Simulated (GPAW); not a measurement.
Consider HgSe (Fm-3m).

```
Hg Se
1.0
     0.00000    2.90461    2.90461
     2.90461    0.00000    2.90461
     2.90461    2.90461    0.00000
Hg Se
1 1
Cartesian
  0.0000 0.0000 0.0000
  2.9046 2.9046 2.9046
```

Absorber: atom 2, with 6 Hg at 2.90 Å (octahedral, site symmetry m-3m). Method: GPAW, LDA, excited-electron core hole (neutral cell), 12-atom cell with 7.1 Å between holes, 3×3×3 k points, dipole transitions, Gaussian full width 2.33 eV up to 4 eV, rising linearly to 3.5 eV at 25 eV, without spin-orbit coupling.

Question: Where do the maxima of the Se K edge fall?

Main maxima up to 30 eV above the zero (height): 1.8 eV (1.25), 6.6 eV (2.13), 17.6 eV (1.06) and 25.6 eV (1.63). A K edge sees empty p states on the absorber. 

The Se K spectrum (energy from the lowest empty level; intensity scaled to a mean of 1 over the first 20 eV):

```csv
E (eV),intensity
-2.0,0.01
-1.5,0.03
-1.0,0.08
-0.5,0.20
0.0,0.40
0.5,0.69
1.0,0.99
1.5,1.20
2.0,1.24
2.5,1.13
3.0,0.95
3.5,0.83
4.0,0.84
4.5,1.01
5.0,1.29
5.5,1.64
6.0,1.96
6.5,2.12
7.0,2.06
7.5,1.79
8.0,1.44
8.5,1.12
9.0,0.87
9.5,0.70
10.0,0.58
10.5,0.48
11.0,0.41
11.5,0.38
12.0,0.38
12.5,0.43
13.0,0.51
13.5,0.61
14.0,0.71
14.5,0.80
15.0,0.87
15.5,0.93
16.0,0.98
16.5,1.02
17.0,1.05
17.5,1.06
18.0,1.05
18.5,1.03
19.0,1.01
19.5,1.00
20.0,0.99
20.5,0.99
21.0,0.99
21.5,1.01
22.0,1.05
22.5,1.11
23.0,1.19
23.5,1.29
24.0,1.41
24.5,1.52
25.0,1.60
25.5,1.63
26.0,1.60
26.5,1.52
27.0,1.41
27.5,1.29
28.0,1.18
28.5,1.07
29.0,0.98
29.5,0.92
30.0,0.88
30.5,0.88
31.0,0.90
31.5,0.95
32.0,1.00
```

The script folds with a Gaussian, whereas the core hole's own line is a Lorentzian, so the onset is too steep and the first peak too high. The unit cell's mesh shows no gap over 0.35 eV. That is right for a metallic compound; for a small-gap or correlated insulator it would be the fault of the functional or of the assumed magnetic order, and the hole would be screened too well. The mesh is coarse (0.36 Å⁻¹ between points), so small maxima may be mesh ripples. Lifetime broadening is put in by hand, and intensities beyond about 20 eV depend on it and on the partial waves. The structure is a computed Materials Project entry and may be a hypothetical form.

What the underlying runs cost (GPAW, LDA, HgSe, cutoff 430 eV), all on 4 MPI ranks of Arm Neoverse V2, shared host:

| run | atoms | k-mesh | spectrum's k-mesh | empty bands | core hole | wall time |
| --- | --- | --- | --- | --- | --- | --- |
| SCF | 2 | 7×7×7 | – | – | – | 3.9 s |
| core-level spectrum | 12 | 3×3×3 | 3×3×3 | 177 | XCH | 3 min |

[Banner, clock and machine lines of the logs are left out without a mark of their own.]

[Logs are printed without paths, hosts, clocks, repeated set-up lines and the standing remarks that a program may print on its own settings, such as how far it seeks lower states.]

[Hosts, paths, dates, database ids (printed as entryN), source tags and the programs' standing remarks are cut or masked in the printed files.]

[Lists of maxima count a maximum above −3 eV only where it reaches 4 % of the highest in the window and stands out from its surroundings by 2 % of it (1.5 % where it reaches 55 %); shoulders and weaker maxima are passed over, and of the rest the first, up to two pre-edge ones and the few strongest are named.]
